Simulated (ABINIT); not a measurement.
A series of runs on MoS2 (P6_3/mmc).

The database entry behind the starting cell differs from later determinations by our own check (about 0.3 % long), so it need not match the best structure at ambient conditions.

```
Mo S
1.0
     3.16900    0.00000    0.00000
    -1.58450    2.74443    0.00000
     0.00000    0.00000   12.32400
Mo S
2 4
Cartesian
  0.0000 1.8296 3.0810
  1.5845 0.9148 9.2430
  0.0000 1.8296 7.6779
  1.5845 0.9148 1.5159
  0.0000 1.8296 10.8081
  1.5845 0.9148 4.6461
```

The cell and positions come from the Crystallography Open Database and are kept as given unless a step says otherwise.

G0W0 on PBE (3×3×1 mesh, Godby-Needs plasmon pole), bands and screening cutoff raised together. Program: ABINIT 10.8.3.

```tsv
run	1000 / bands	G0W0 gap (eV)
623 bands, screening to 375.5 eV	1.605	1.684
437 bands, screening to 292.8 eV	2.288	1.697
303 bands, screening to 225.3 eV	3.3	1.708
144 bands, screening to 127.6 eV	6.944	1.725
100 bands, screening to 93.9 eV	10	1.724
```

**Question.** Fit the values against 1000 / bands by a straight line and predict the withheld run, 206 bands, screening to 169 eV (1000 / bands = 4.854). How good is the prediction?

Least squares: the means are x = 4.828 and y = 1.708 eV; Σ(x − x̄)(y − ȳ) = 0.224 and Σ(x − x̄)² = 50.4, so the slope is 0.004445.

G0W0: 1.686 +0.00444 x eV, with an r.m.s. residual of 0.007 eV. It predicts 1.708 eV; the run gave 1.719 eV, a miss of +0.011 eV, 27 % of the range of the series. The form is too simple for this series: the cheapest rung is not yet where the law holds.

With all rows in place the slope between neighbours lies between -0.0003273 and +0.01903, so the series is no line and its intercept is not to be trusted.

Limits: not at the basis limit; no spin-orbit coupling; coarse k mesh.

Measured cost of this study's runs, whether or not they are used above (ABINIT, PBE, MoS2, 6 atoms, cutoff 36 Ha), on shared hosts:

| run | k-mesh | bands | screening cutoff | frequencies | hardware | wall time |
| --- | --- | --- | --- | --- | --- | --- |
| SCF | 6×6×2 | – | – | – | 4 MPI ranks of Arm Neoverse V2 | 45 s |
| states at fixed density | 3×3×1 | 685 | – | – | 3 MPI ranks of Arm Neoverse V2 | 7.4 min |
| screening | 3×3×1 | 100 | 3.5 Ha | plasmon pole | 4 MPI ranks of Arm Neoverse V2 | 18 s |
| G0W0 self-energy | 3×3×1 | 100 | 3.5 Ha | plasmon pole | 4 MPI ranks of Arm Neoverse V2 | 6 s |
| screening | 3×3×1 | 144 | 4.7 Ha | plasmon pole | 4 MPI ranks of Arm Neoverse V2 | 23 s |
| G0W0 self-energy | 3×3×1 | 144 | 4.7 Ha | plasmon pole | 4 MPI ranks of Arm Neoverse V2 | 8.6 s |
| screening | 3×3×1 | 206 | 6.2 Ha | plasmon pole | 4 MPI ranks of Arm Neoverse V2 | 40 s |
| G0W0 self-energy | 3×3×1 | 206 | 6.2 Ha | plasmon pole | 4 MPI ranks of Arm Neoverse V2 | 21 s |
| screening | 3×3×1 | 303 | 8.3 Ha | plasmon pole | 4 MPI ranks of Arm Neoverse V2 | 81 s |
| G0W0 self-energy | 3×3×1 | 303 | 8.3 Ha | plasmon pole | 4 MPI ranks of Arm Neoverse V2 | 58 s |
| screening | 3×3×1 | 437 | 10.8 Ha | plasmon pole | 4 MPI ranks of Arm Neoverse V2 | 3 min |
| G0W0 self-energy | 3×3×1 | 437 | 10.8 Ha | plasmon pole | 4 MPI ranks of Arm Neoverse V2 | 3 min |
| screening | 3×3×1 | 623 | 13.8 Ha | plasmon pole | 4 MPI ranks of Arm Neoverse V2 | 6.9 min |
| G0W0 self-energy | 3×3×1 | 623 | 13.8 Ha | plasmon pole | 4 MPI ranks of Arm Neoverse V2 | 7.9 min |

Each time is that of one step. Some steps read the files of earlier runs, which need not all be listed here.

[Paths, hosts, dates, memory and timing lines, banners, echoed tables and standing remarks are left out of the program output.]

[Logs are printed without paths, hosts, clocks, repeated set-up lines and the standing remarks that a program may print on its own settings, such as how far it seeks lower states.]

[Runs of the session that timed out or met a known fault of the program may be left out.]

[Hosts, paths, dates, database ids (printed as entryN), source tags and the programs' standing remarks are cut or masked in the printed files.]

[G0W0 gaps are taken among the corrected bands and points alone; a level outside them can change the order at an edge.]

[Where the unnamed code stands beside ABINIT at settings called matched, ABINIT's density can come from a denser mesh and the files from another edition; pairs whose starting gaps differed by over 0.03 eV were left out, so agreement reads better than it is.]
